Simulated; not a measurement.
# V_Ca (−1) in a 54-atom cell of CaO (Fm-3m)

One charge state (−1) of a vacancy in CaO (Fm-3m), run in a cell of 54 host atoms with 1 Ca taken out.

Main program and level: unnamed code; plane-wave PAW DFT, r2SCAN; relaxation and single points of a defect supercell at fixed charge in a uniform background.

### 1. The starting structure

The cell holds 53 atoms: 26 Ca and 27 O. Cell: a = 10.020 Å, b = 10.020 Å, c = 10.020 Å, α = 60.0°, β = 60.0°, γ = 60.0°. It derives from CaO (space group Fm-3m). Nearest the centre at fractional (0.667, 0.667, 0.333): O28 at 2.36 Å, O32 at 2.36 Å, O44 at 2.36 Å, O34 at 2.36 Å, O50 at 2.36 Å, O46 at 2.36 Å, Ca15 at 3.34 Å, Ca39 at 3.34 Å. The cell carries charge −1.

The host's dielectric constants go in as inputs: 3.85 for the electrons alone, 16.67 with the ions, computed on the host (DFPT, PBEsol, on the r2SCAN cell), and a cell off the functional's own equilibrium shifts the ionic part.

The relaxed host is scaled by −1.5 % along all axes; the dielectric constants are those of the unstrained host.

The cell's shortest repeat is 10.0 Å.

Spin is on, and the cell's moment is fixed at 1 μB.

### 2. Relaxing the atoms, r2SCAN

Random displacements of about 0.05 Å break the site symmetry at the start, so that the relaxation can reach a distorted minimum if there is one. Forces are taken at one point at (¼, ¼, ¼). The cell holds 1 electron more than the neutral one, with a uniform background that keeps it neutral on the whole. The electron count is odd, so at least one spin is unpaired; this run locks the moment at 1 μB.

qm1_M1.relax/input.yaml reads:

```yaml
crystal:
  lattice:
    - [0.0, 7.085181, 7.085181]
    - [7.085181, 0.0, 7.085181]
    - [7.085181, 7.085181, 0.0]
  atoms:
    - { symbol: Ca, position: [0.0, 0.0, 0.0] }
    - { symbol: O, position: [0.16666667, 0.16666667, 0.16666667] }
    - { symbol: Ca, position: [0.0, 0.0, 0.33333333] }
    - { symbol: O, position: [0.16666667, 0.16666667, 0.5] }
    - { symbol: Ca, position: [0.0, 0.0, 0.66666667] }
    - { symbol: O, position: [0.16666667, 0.16666667, 0.83333333] }
    - { symbol: Ca, position: [0.0, 0.33333333, 0.0] }
    - { symbol: O, position: [0.16666667, 0.5, 0.16666667] }
    - { symbol: Ca, position: [0.0, 0.33333333, 0.33333333] }
    - { symbol: O, position: [0.16666667, 0.5, 0.5] }
    - { symbol: Ca, position: [0.0, 0.33333333, 0.66666667] }
    - { symbol: O, position: [0.16666667, 0.5, 0.83333333] }
    - { symbol: Ca, position: [0.0, 0.66666667, 0.0] }
    - { symbol: O, position: [0.16666667, 0.83333333, 0.16666667] }
    - { symbol: Ca, position: [0.0, 0.66666667, 0.33333333] }
    - { symbol: O, position: [0.16666667, 0.83333333, 0.5] }
    - { symbol: Ca, position: [0.0, 0.66666667, 0.66666667] }
    - { symbol: O, position: [0.16666667, 0.83333333, 0.83333333] }
    - { symbol: Ca, position: [0.33333333, 0.0, 0.0] }
    - { symbol: O, position: [0.5, 0.16666667, 0.16666667] }
    - { symbol: Ca, position: [0.33333333, 0.0, 0.33333333] }
    - { symbol: O, position: [0.5, 0.16666667, 0.5] }
    - { symbol: Ca, position: [0.33333333, 0.0, 0.66666667] }
    - { symbol: O, position: [0.5, 0.16666667, 0.83333333] }
    - { symbol: Ca, position: [0.33333333, 0.33333333, 0.0] }
    - { symbol: O, position: [0.5, 0.5, 0.16666667] }
    - { symbol: Ca, position: [0.33333333, 0.33333333, 0.33333333] }
    - { symbol: O, position: [0.5, 0.5, 0.5] }
    - { symbol: Ca, position: [0.33333333, 0.33333333, 0.66666667] }
    - { symbol: O, position: [0.5, 0.5, 0.83333333] }
    - { symbol: Ca, position: [0.33333333, 0.66666667, 0.0] }
    - { symbol: O, position: [0.5, 0.83333333, 0.16666667] }
    - { symbol: Ca, position: [0.33333333, 0.66666667, 0.33333333] }
    - { symbol: O, position: [0.5, 0.83333333, 0.5] }
    - { symbol: Ca, position: [0.33333333, 0.66666667, 0.66666667] }
    - { symbol: O, position: [0.5, 0.83333333, 0.83333333] }
    - { symbol: Ca, position: [0.66666667, 0.0, 0.0] }
    - { symbol: O, position: [0.83333333, 0.16666667, 0.16666667] }
    - { symbol: Ca, position: [0.66666667, 0.0, 0.33333333] }
    - { symbol: O, position: [0.83333333, 0.16666667, 0.5] }
    - { symbol: Ca, position: [0.66666667, 0.0, 0.66666667] }
    - { symbol: O, position: [0.83333333, 0.16666667, 0.83333333] }
    - { symbol: Ca, position: [0.66666667, 0.33333333, 0.0] }
    - { symbol: O, position: [0.83333333, 0.5, 0.16666667] }
    - { symbol: Ca, position: [0.66666667, 0.33333333, 0.33333333] }
    - { symbol: O, position: [0.83333333, 0.5, 0.5] }
    - { symbol: Ca, position: [0.66666667, 0.33333333, 0.66666667] }
    - { symbol: O, position: [0.83333333, 0.5, 0.83333333] }
    - { symbol: Ca, position: [0.66666667, 0.66666667, 0.0] }
    - { symbol: O, position: [0.83333333, 0.83333333, 0.16666667] }
    - { symbol: O, position: [0.83333333, 0.83333333, 0.5] }
    - { symbol: Ca, position: [0.66666667, 0.66666667, 0.66666667] }
    - { symbol: O, position: [0.83333333, 0.83333333, 0.83333333] }
  host:
    repeats: [3, 3, 3]
    atoms:
      - { symbol: Ca, position: [0.0, 0.0, 0.0] }
      - { symbol: O, position: [0.5, 0.5, 0.5] }
total_charge: -1
basis:
  ecutwfc: 500
  xc_grid: 2
hamiltonian:
  xc: r2scan
  pseudopotentials: { kind: paw, paw: { folder: soft_1 } }
kpoints:
  mp_grid: { grid: [1, 1, 1], shift: [0.25, 0.25, 0.25] }
magnetization:
  spin_polarized: true
  initial_magnetization: 1
  spin_locking: { lock_magnetization: hard }
scf:
  occupations: { method: fixed }
  max_iter: 60
output:
  forces: true
  charged_corrections:
    epsilon: 3.85
    static_epsilon: 16.67
    defect_position: [0.666667, 0.666667, 0.333333]
relax:
  f_tol: 0.02
  max_steps: 80
  random_displacement: { amplitude: 0.05, seed: 3787 }
checkpoint:
  write: "../qm1_M1.relax.run"
  compress: false
  write_wavefunctions: true
  write_every: 100000
```

On the command line:

```bash
$ dft run input.yaml --threads 4 --pin off --max-ram 15073MiB --backend cpu --events-out ev --progress --plain --runs-dir out
```

Numbers of over 12 decimals in the logs are rounded to 6 here.

Log:

```text
[... repeated set-up lines and file paths are left out, and long positions are rounded to six places ...]
Warning: This run holds its total moment fixed (magnetization.spin_locking.lock_magnetization: hard) and mixes its density by anderson or broyden (scf.mixing.algorithm, typed or taken by auto). [...]
Engine: dft, aarch64-unknown-linux-gnu
Pseudopotentials: kind: paw
Pseudopotential: Ca, paw, valence charge 10, recommended cutoff 500 eV (meta_gga), soft_1/Ca.paw
Pseudopotential: O, paw, valence charge 6, recommended cutoff 500 eV (meta_gga), soft_1/O.paw
Functional definition: r2SCAN
  parameter k0 = 0.174
  parameter k1 = 0.065
  parameter a1 = 4.9479
  exchange = r2scan_x(k0 = k0, k1 = k1, a1 = a1)
  correlation = r2scan_c
Crystal: 53 atoms, lattice volume = 711.349 Å³
Basis set: ecut = 500 eV, 18149 PW (Γ), exchange–correlation on 150×150×150 points (8 copies of the dense FFT grid, shifted against one another)
Bands: 265, of which v1, the nominal top of the filled ones, is band 212 counted from 1 (211 counted from 0)
Symmetry: 1 space group operations
k-points: 1
Non-local potential: Ca, projectors of the file, l = 0: 3, l = 1: 2, l = 2: 2
Non-local potential: O, projectors of the file, l = 0: 2, l = 1: 2, l = 2: 1
PAW form: soft (Blöchl's): semilocal exchange-correlation on the pseudo side does not see the compensation charge
PAW frozen core: Ca, regenerated for the run's functional (the file was generated under x = pbe(κ = 0.804, μ = 0.219515), c = pbe(β = 0.066725))
PAW frozen core: O, regenerated for the run's functional (the file was generated under x = pbe(κ = 0.804, μ = 0.219515), c = pbe(β = 0.066725))
PAW one-centre angular grid: Ca, 302 points (default); XC on 160 Gauss nodes
PAW one-centre angular grid: O, 302 points (default); XC on 160 Gauss nodes
Initial density: superposition of atomic densities (chi_scale 0.1, normalization cell, long waves kept (reshape's long-wave potential 0.28 eV rms))
Starting moments: Σ|m| = 1 μB on 53 of 53 sites
Initial wavefunctions: pseudopotential atomic-orbital guess
Functional: x = r2scan, c = r2scan; τ floored in thin density (d = 2e-4 eV/Å³)
SCF iter   1: F=—  HF=-62804.365576 eV  |F-HF|=—  |Δ(HF+E_count)|=         —  Δρ=4.79e-2 (↑4.39e-2 ↓4.79e-2)  dr2=5.79e1  dr2_τ=3.77e-1  dr2_m=2.21e-1  M=1.000 μB ∫|m|=1.078 μB  β_m=1.20  ethr=3.10e-3  ⟨swp⟩=5.0  Hψ=1656  notcnv=0  defer=106
preconditioner: auto → Resta (q_TF=auto, 2.502 Å⁻¹)  ε∞=3.1  [insulator: Δε(μ)=0.043 eV  Ē_g=18.350 eV  n_scr=168 (ndim 8)  ℏωp=26.8 eV  f_vac=0.001  ε∞_Penn≈3.1]
spin=Collinear: Resta preconditioning applied to the charge; magnetization (m = ρ↑ − ρ↓) channel mixes plain (no charge-response kernel on spin).
SCF iter   2: F=—  HF=-62798.239048 eV  |F-HF|=—  |Δ(HF+E_count)|=    6.13e0  Δρ=1.97e-2 (↑1.90e-2 ↓1.97e-2)  dr2=1.14e1  dr2_τ=2.39e-1  dr2_m=5.97e-2  M=1.000 μB ∫|m|=1.151 μB  β_m=1.20  ethr=3.10e-3  ⟨swp⟩=6.5  Hψ=1008  notcnv=0  defer=103  κ⁻¹=1.0e0(r=1)
SCF iter   3: F=—  HF=-62798.018301 eV  |F-HF|=—  |Δ(HF+E_count)|=   2.21e-1  Δρ=1.69e-2 (↑1.23e-2 ↓1.69e-2)  dr2=6.16e0  dr2_τ=7.47e-2  dr2_m=2.36e-1  M=1.000 μB ∫|m|=1.215 μB  β_m=1.20  ethr=2.69e-3  ⟨swp⟩=4.0  Hψ=981  notcnv=0  defer=102  κ⁻¹=8.8e-2(r=2)
SCF iter   4: F=—  HF=-62798.553940 eV  |F-HF|=—  |Δ(HF+E_count)|=   5.36e-1  Δρ=1.54e-2 (↑9.41e-3 ↓1.54e-2)  dr2=3.92e0  dr2_τ=6.51e-2  dr2_m=3.09e-1  M=1.000 μB ∫|m|=1.235 μB  β_m=1.20  ethr=1.46e-3  ⟨swp⟩=2.0  Hψ=679  notcnv=0  defer=99  κ⁻¹=8.3e-2(r=3)
SCF iter   5: F=—  HF=-62798.898047 eV  |F-HF|=—  |Δ(HF+E_count)|=   3.44e-1  Δρ=1.23e-2 (↑7.01e-3 ↓1.23e-2)  dr2=2.23e0  dr2_τ=4.11e-2  dr2_m=2.02e-1  M=1.000 μB ∫|m|=1.245 μB  β_m=1.20  ethr=9.28e-4  ⟨swp⟩=2.0  Hψ=618  notcnv=0  defer=100  κ⁻¹=3.6e-2(r=4)
SCF iter   6: F=—  HF=-62799.240618 eV  |F-HF|=—  |Δ(HF+E_count)|=   3.43e-1  Δρ=1.11e-2 (↑3.43e-3 ↓1.11e-2)  dr2=1.31e0  dr2_τ=2.34e-2  dr2_m=1.88e-1  M=1.000 μB ∫|m|=1.242 μB  β_m=1.20  ethr=5.27e-4  ⟨swp⟩=2.0  Hψ=677  notcnv=0  defer=100  κ⁻¹=7.5e-3(r=5)
SCF iter   7: F=—  HF=-62799.287566 eV  |F-HF|=—  |Δ(HF+E_count)|=   4.69e-2  Δρ=1.19e-2 (↑2.65e-3 ↓1.19e-2)  dr2=1.44e0  dr2_τ=2.66e-2  dr2_m=2.24e-1  M=1.000 μB ∫|m|=1.251 μB  β_m=1.20  ethr=3.09e-4  ⟨swp⟩=2.0  Hψ=609  notcnv=0  defer=103  κ⁻¹=4.6e-3(r=6)
SCF iter   8: F=—  HF=-62799.282771 eV  |F-HF|=—  |Δ(HF+E_count)|=   4.79e-3  Δρ=1.03e-2 (↑1.90e-3 ↓1.03e-2)  dr2=1.04e0  dr2_τ=1.91e-2  dr2_m=1.67e-1  M=1.000 μB ∫|m|=1.244 μB  β_m=1.20  ethr=3.09e-4  ⟨swp⟩=2.0  Hψ=534  notcnv=0  defer=102  κ⁻¹=3.1e-3(r=7)
SCF iter   9: F=—  HF=-62799.273359 eV  |F-HF|=—  |Δ(HF+E_count)|=   9.41e-3  Δρ=9.28e-3 (↑1.58e-3 ↓9.28e-3)  dr2=8.31e-1  dr2_τ=1.50e-2  dr2_m=1.37e-1  M=1.000 μB ∫|m|=1.223 μB  β_m=1.20  ethr=2.45e-4  ⟨swp⟩=2.0  Hψ=451  notcnv=0  defer=100  κ⁻¹=1.7e-3(r=8)
SCF iter  10: F=—  HF=-62799.276606 eV  |F-HF|=—  |Δ(HF+E_count)|=   3.25e-3  Δρ=7.55e-3 (↑1.27e-3 ↓7.55e-3)  dr2=5.67e-1  dr2_τ=9.68e-3  dr2_m=9.09e-2  M=1.000 μB ∫|m|=1.212 μB  β_m=1.20  ethr=1.96e-4  ⟨swp⟩=2.0  Hψ=500  notcnv=0  defer=100  κ⁻¹=2.2e-3(r=8)
SCF iter  11: F=—  HF=-62799.276472 eV  |F-HF|=—  |Δ(HF+E_count)|=   1.34e-4  Δρ=6.09e-3 (↑6.26e-4 ↓6.09e-3)  dr2=3.65e-1  dr2_τ=5.98e-3  dr2_m=5.97e-2  M=1.000 μB ∫|m|=1.214 μB  β_m=1.20  ethr=1.34e-4  ⟨swp⟩=2.0  Hψ=592  notcnv=0  defer=103  κ⁻¹=8.3e-4(r=8)
SCF iter  12: F=—  HF=-62799.277199 eV  |F-HF|=—  |Δ(HF+E_count)|=   7.27e-4  Δρ=6.20e-3 (↑6.16e-4 ↓6.20e-3)  dr2=3.78e-1  dr2_τ=6.23e-3  dr2_m=6.20e-2  M=1.000 μB ∫|m|=1.216 μB  β_m=1.20  ethr=8.62e-5  ⟨swp⟩=1.0  Hψ=434  notcnv=0  defer=100  κ⁻¹=1.2e-4(r=8)
SCF iter  13: F=—  HF=-62799.277209 eV  |F-HF|=—  |Δ(HF+E_count)|=   9.65e-6  Δρ=5.56e-3 (↑2.80e-4 ↓5.56e-3)  dr2=2.99e-1  dr2_τ=4.79e-3  dr2_m=5.03e-2  M=1.000 μB ∫|m|=1.208 μB  β_m=1.20  ethr=8.62e-5  ⟨swp⟩=2.0  Hψ=443  notcnv=0  defer=103  κ⁻¹=4.5e-5(r=8)
SCF iter  14: F=—  HF=-62799.276234 eV  |F-HF|=—  |Δ(HF+E_count)|=   9.75e-4  Δρ=3.92e-3 (↑2.55e-4 ↓3.92e-3)  dr2=1.48e-1  dr2_τ=2.40e-3  dr2_m=2.49e-2  M=1.000 μB ∫|m|=1.197 μB  β_m=1.20  ethr=7.07e-5  ⟨swp⟩=1.0  Hψ=434  notcnv=0  defer=100  κ⁻¹=3.2e-5(r=8)
SCF iter  15: F=—  HF=-62799.275623 eV  |F-HF|=—  |Δ(HF+E_count)|=   6.11e-4  Δρ=8.07e-4 (↑2.68e-4 ↓8.07e-4)  dr2=5.85e-3  dr2_τ=9.25e-5  dr2_m=7.65e-4  M=1.000 μB ∫|m|=1.189 μB  β_m=1.20  ethr=3.51e-5  ⟨swp⟩=1.0  Hψ=434  notcnv=0  defer=100  κ⁻¹=3.4e-5(r=8)
SCF iter  16: F=—  HF=-62799.275121 eV  |F-HF|=—  |Δ(HF+E_count)|=   5.02e-4  Δρ=1.29e-3 (↑2.61e-4 ↓1.29e-3)  dr2=1.63e-2  dr2_τ=2.61e-4  dr2_m=2.60e-3  M=1.000 μB ∫|m|=1.190 μB  β_m=1.20  ethr=1.38e-6  ⟨swp⟩=2.0  Hψ=580  notcnv=0  defer=100  κ⁻¹=4.0e-5(r=8)
[...]
SCF iter   7: F=—  HF=-62801.258709 eV  |F-HF|=—  |Δ(HF+E_count)|=   8.78e-6  Δρ=2.56e-5 (↑1.29e-5 ↓2.56e-5)  dr2=8.12e-6  dr2_τ=1.35e-7  dr2_m=1.05e-6  M=1.000 μB ∫|m|=1.228 μB  β_m=1.20  ethr=3.29e-8  ⟨swp⟩=2.0  Hψ=494  notcnv=0  defer=97  κ⁻¹=1.1e-5(r=6)
SCF iter   8: F=—  HF=-62801.257929 eV  |F-HF|=—  |Δ(HF+E_count)|=   7.79e-4  Δρ=1.10e-5 (↑6.36e-6 ↓1.10e-5)  dr2=1.27e-6  dr2_τ=2.30e-8  dr2_m=9.57e-8  M=1.000 μB ∫|m|=1.228 μB  β_m=1.20  ethr=1.92e-9  ⟨swp⟩=2.0  Hψ=610  notcnv=0  defer=97  κ⁻¹=5.1e-6(r=7)
SCF iter   9: F=—  HF=-62801.257929 eV  |F-HF|=—  |Δ(HF+E_count)|=   2.62e-7  Δρ=1.47e-5 (↑3.32e-6 ↓1.47e-5)  dr2=1.86e-6  dr2_τ=2.79e-8  dr2_m=2.84e-7  M=1.000 μB ∫|m|=1.228 μB  β_m=1.20  ethr=2.99e-10  ⟨swp⟩=2.0  Hψ=571  notcnv=0  defer=97  κ⁻¹=7.8e-7(r=8)
SCF iter  10: F=—  HF=-62801.257930 eV  |F-HF|=—  |Δ(HF+E_count)|=   5.08e-8  Δρ=3.30e-6 (↑1.63e-6 ↓3.30e-6)  dr2=1.07e-7  dr2_τ=2.51e-9  dr2_m=1.47e-8  M=1.000 μB ∫|m|=1.228 μB  β_m=1.20  ethr=2.99e-10  ⟨swp⟩=1.5  Hψ=489  notcnv=0  defer=97  κ⁻¹=5.1e-7(r=8)
SCF iter  11: F=—  HF=-62801.257930 eV  |F-HF|=—  |Δ(HF+E_count)|=   1.60e-8  Δρ=1.44e-6 (↑1.10e-6 ↓1.44e-6)  dr2=2.99e-8  dr2_τ=5.91e-10  dr2_m=1.45e-9  M=1.000 μB ∫|m|=1.228 μB  β_m=1.20  ethr=2.36e-11  ⟨swp⟩=3.0  Hψ=1039  notcnv=0  κ⁻¹=2.8e-7(r=8)
SCF iter  12: F=—  HF=-62801.257930 eV  |F-HF|=—  |Δ(HF+E_count)|=   1.01e-8  Δρ=1.06e-6 (↑6.85e-7 ↓1.06e-6)  dr2=1.29e-8  dr2_τ=2.63e-10  dr2_m=1.01e-9  M=1.000 μB ∫|m|=1.228 μB  β_m=1.20  ethr=7.08e-12  ⟨swp⟩=3.0  Hψ=1039  notcnv=0  κ⁻¹=4.0e-6(r=8)
SCF iter  13: F=-62801.257930 eV  HF=-62801.257930 eV  |F-HF|=2.12e-9  |Δ(HF+E_count)|=   2.15e-9  Δρ=5.75e-7 (↑4.95e-7 ↓5.75e-7)  dr2=3.83e-9  dr2_τ=8.15e-11  dr2_m=1.70e-10  M=1.000 μB ∫|m|=1.228 μB  ethr=3.04e-12  ⟨swp⟩=2.5  Hψ=917  notcnv=0
SCF 10 converged in 13 iterations: F = -62801.257930 eV  dr2 = 3.83e-9
relax step  10: F+E_penalty+E_count = -62801.25792957 eV  Δ(F+E_penalty+E_count) = -2.108e-5 eV  max|allowed force component| = 6.149e-3 eV/Å  Δτ_max = 0.0014 Å  (13 SCF iters, accepted)
NSCF: frozen V_eff on 1 k-points
the band table was solved once a step of the walk had ended and its energy, with any forces and stress, was formed, with the checks that follow a solve (2496 applications of the Hamiltonian). They found nothing against the state; [...]
iter 1 solved again at ethr=1.00e-12 eV; its pass at ethr=3.10e-3 eV (dr2=3.78e-9 eV) is discarded
SCF iter   1: F=—  HF=-62801.257930 eV  |F-HF|=—  |Δ(HF+E_count)|=         —  Δρ=5.76e-7 (↑4.95e-7 ↓5.76e-7)  dr2=3.83e-9  dr2_τ=8.23e-11  dr2_m=1.69e-10  M=1.000 μB ∫|m|=1.228 μB  β_m=1.20  ethr=1.00e-12  ⟨swp⟩=2.0  Hψ=1892  notcnv=0
SCF iter   2: F=-62801.257930 eV  HF=-62801.257930 eV  |F-HF|=1.22e-9  |Δ(HF+E_count)|=   1.05e-9  Δρ=4.82e-7 (↑3.68e-7 ↓4.82e-7)  dr2=2.66e-9  dr2_τ=4.28e-11  dr2_m=1.06e-10  M=1.000 μB ∫|m|=1.228 μB  ethr=1.00e-12  ⟨swp⟩=2.0  Hψ=752  notcnv=0
SCF 11 converged in 2 iterations: F = -62801.257930 eV  dr2 = 2.66e-9
NSCF: frozen V_eff on 1 k-points
the band table was solved once a step of the walk had ended and its energy, with any forces and stress, was formed, with the checks that follow a solve (1779 applications of the Hamiltonian). They found nothing against the state; [...]
SCF converged after 2 iterations
Stability not checked: this state was not tested for a lower state beside it, because the mixer in use, unlike msr1, does not test its closes by its own steps (another_mixer; see scf.mixing.algorithm and scf.lower_state_search)
Magnetization: 1.0000 μB (212.0000 up, 211.0000 down)
Absolute magnetization: 1.2308 μB (∫|ρ↑−ρ↓|, with the PAW one-centre terms)
Spin contamination: 0.0030 ħ² per cell (⟨S²⟩ above its minimum at these occupations)
Per-site moments (μB) at R_I (Å): [(-0.00122292, 0.912900), (0.031459, 0.973382), (-0.000753167, 0.972954), [... 50 left out ...]
Free energy (F): -62801.257930 eV
Harris-Foulkes:  -62801.257930 eV  (|F-HF|=1.22e-9)
Internal energy: -62801.257930 eV  (E = F + TS)
E sigma→0 (E₀):  -62801.257930 eV
Fermi energy:    7.567974 (↑ 7.485511, ↓ 7.567974) eV
--- Per-component energies (eV) ---
  E_band       = -2859.022489
  E_kinetic    = 11318.433696
  E_local      = -23878.445583  (includes V_loc(G=0)·N_el)
  E_nonlocal   = 3735.049199
  E_hartree    = 8036.386849
  E_xc         = -5293.497068
  E_vxc        = -7538.046980  (∫ρ·V_xc dr)
  E_paw        = -27102.262160  (= ΣΔE_a)
  E_vpaw       = -3030.657228  (= ΣTr[D̂ρ^β])
  E_aug_tail   = 0.007512  (compensation charges beyond the density's cutoff)
  E_vtau       = 461.862994  (kinetic-family band-sum trace: ∫τ·v_τ [+ j·A + Jᵃ·Aᵃ] dr)
  E_ewald      = -29610.330660
  E_core_change = -6.599714  (= ΣΔE_core)
  E_smearing   = -0.000000  (= −TS)
  E_closure    = -0.000000  (closes the sum)
  E_deformation_potential = -19.605419  (in the stress; not in F)
  Σ components = -62801.257930   (vs F -62801.257930, Δ=0.00e0)
--- Forces (eV/Å), atoms counted from 1 ---
  atom   1  Ca     0.00074653     0.00293735     0.00486434
  atom   2  O     -0.00338528     0.00018565     0.00012278
  [... 25 atoms left out ...]
  atom  28  O     -0.00053348     0.00134356    -0.00037424
  [... 3 atoms left out ...]
  atom  32  O     -0.00046280     0.00277709     0.00002242
  [... 1 atom left out ...]
  atom  34  O      0.00010092     0.00101740    -0.00120804
  atom  35  Ca     0.00450367    -0.00111092     0.00352842
  [... 8 atoms left out ...]
  atom  44  O     -0.00286159     0.00044926    -0.00158211
  atom  45  Ca    -0.00166340     0.00031439     0.00201087
  atom  46  O     -0.00063443     0.00134802    -0.00135895
  atom  47  Ca     0.00003193     0.00307650     0.00017394
  [... 2 atoms left out ...]
  atom  50  O      0.00140164    -0.00028821    -0.00192650
  [... 1 atom left out ...]
  atom  52  Ca     0.00182257    -0.00042670     0.00025385
  [... 1 atom left out ...]
  max |Σ_I F_I| component: 2.08e-2 eV/Å
--- Charged-cell corrections in eV (Makov–Payne, q = -1.000 e, ε = 16.670) ---
  F (periodic)     = -62801.257930  (uncorrected; the corrections below are reported, never added to it)
  E_corr1          = +0.139743  (monopole, q²α_M/2εL)
  F Makov-Payne    = -62801.118186  (F + E_corr1; no measured alignment; for a localised charge, not one spread in a band: unchecked)
  no potential alignment in this run, which stands beside a crystal: run the host's input off dft write-host-input, and read the two finished runs by dft place-levels (neither reads a slab, a wire or a sheet, whose cell leaves a vacuum)
--- Band table (eV) ---
  k-point 0 ↑: bands = ["-31.3777", "-31.3500", "-31.3186", "-31.3141", [... 257 left out ...] "16.1877", "16.2000", "16.2760", "16.2823"]
  k-point 0 ↓: bands = ["-31.3791", "-31.3512", "-31.3201", "-31.3152", [... 257 left out ...] "16.1901", "16.2026", "16.2844", "16.2926"]
--- Relaxed structure (10 steps of the walk, 10 accepted, 0 SCFs on fresh bases) ---
  F+E_penalty+E_count = -62801.25792957 eV   max|allowed force component| = 6.149e-3 eV/Å
  atoms:
    - { symbol: Ca, position: [0.000775, 0.000360, -0.000354] }
    - { symbol: O, position: [0.166767, 0.166438, 0.167540] }
    [... 25 atoms left out ...]
    - { symbol: O, position: [0.489039, 0.488616, 0.511398] }
    [... 3 atoms left out ...]
    - { symbol: O, position: [0.488790, 0.843993, 0.156190] }
    [... 1 atom left out ...]
    - { symbol: O, position: [0.489294, 0.844225, 0.511335] }
    - { symbol: Ca, position: [0.340107, 0.665449, 0.660584] }
    [... 8 atoms left out ...]
    - { symbol: O, position: [0.844437, 0.488449, 0.156264] }
    - { symbol: Ca, position: [0.665944, 0.339381, 0.334758] }
    - { symbol: O, position: [0.844859, 0.488734, 0.511330] }
    - { symbol: Ca, position: [0.666206, 0.339619, 0.660468] }
    [... 2 atoms left out ...]
    - { symbol: O, position: [0.844745, 0.844035, 0.156148] }
    [... 1 atom left out ...]
    - { symbol: Ca, position: [0.667125, 0.666190, 0.660978] }
    [... 1 atom left out ...]
```

Wall time 7.8 min (4 threads of Arm Neoverse V2, shared host); peak memory 3 GiB; 31 min of CPU time.

(Part 1 of 2 ends here.)

[Logs are printed without paths, hosts, clocks, repeated set-up lines and the standing remarks that a program may print on its own settings, such as how far it seeks lower states.]

[Hosts, paths, dates, database ids (printed as entryN), source tags and the programs' standing remarks are cut or masked in the printed files.]

[A defect's name tells the site on which it was built; relaxed atoms can leave that site.]

[For some hosts the program warned that the k-mesh of the response run may be too coarse for force constants and the static dielectric constant; such warnings are not shown here.]
